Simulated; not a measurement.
Wanted: a low index with the onset over 4 eV, as computed with an electronic-structure code, LDA, independent particles, without spin-orbit coupling.

Question: Which candidate fits best?
A. Ga2O3 (C2/m)
B. TePb (Fm-3m)
C. C (Fd-3m)
D. CdSe (P6_3mc)
E. SrBi2O6 (P-31m)

Answer: C. C: onset 5.54 eV, n(1550 nm) = 2.45, ε∞ 5.99; CdSe: onset 0.53 eV, n(1550 nm) = 3.02, ε∞ 9.01/8.96; Ga2O3: onset 2.59 eV, n(1550 nm) = 2.06, ε∞ 4.21/4.29/4.29; TePb: onset 0.87 eV, n(1550 nm) = 6.37, ε∞ 32.11; SrBi2O6: onset 1.67 eV, n(1550 nm) = 2.34, ε∞ 5.32/5.02. Onset means α over 10⁴ cm⁻¹ along the first axis, or the direct gap if that lies higher, at a semilocal gap, which is as a rule too small; an indirect gap lets a real crystal absorb weakly lower down.

Wall times in the study that this comes from, which may hold more runs than are used here (cutoff 420 eV), on shared hosts:

| run | level | formula | atoms | k-mesh | dense mesh | hardware | wall time |
| --- | --- | --- | --- | --- | --- | --- | --- |
| SCF and bands | PBE | CdSe | 4 | 6×6×3 | – | 4 threads of Arm Neoverse V1 | 5.6 s |
| SCF and optical response | LDA | CdSe | 4 | 6×6×3 | 9×9×4 | 4 threads of Arm Neoverse V1 | 2 min |
| SCF and bands | PBE | Ga2O3 | 10 | 8×8×4 | – | 4 threads of Arm Neoverse V1 | 13 s |
| SCF and optical response | LDA | Ga2O3 | 10 | 8×8×4 | 8×8×6 | 4 threads of Arm Neoverse V1 | 3 min |
| SCF and bands | PBE | TePb | 2 | 6×6×6 | – | 4 threads of AMD EPYC 9R14 (Zen 4) | 0.78 s |
| SCF and optical response | LDA | TePb | 2 | 6×6×6 | 8×8×8 | 4 threads of AMD EPYC 9R14 (Zen 4) | 18 s |
| SCF and bands | PBE | SrBi2O6 | 9 | 5×5×4 | – | 4 threads of Intel Xeon Platinum 8488C (Sapphire Rapids) | 3.5 s |
| SCF and optical response | LDA | SrBi2O6 | 9 | 5×5×4 | 6×6×4 | 4 threads of Intel Xeon Platinum 8488C (Sapphire Rapids) | 81 s |
| SCF and bands | PBE | C | 2 | 11×11×11 | – | 4 threads of Intel Xeon Platinum 8488C (Sapphire Rapids) | 0.3 s |
| SCF and optical response | LDA | C | 2 | 11×11×11 | 12×12×12 | 4 threads of Intel Xeon Platinum 8488C (Sapphire Rapids) | 1.6 s |
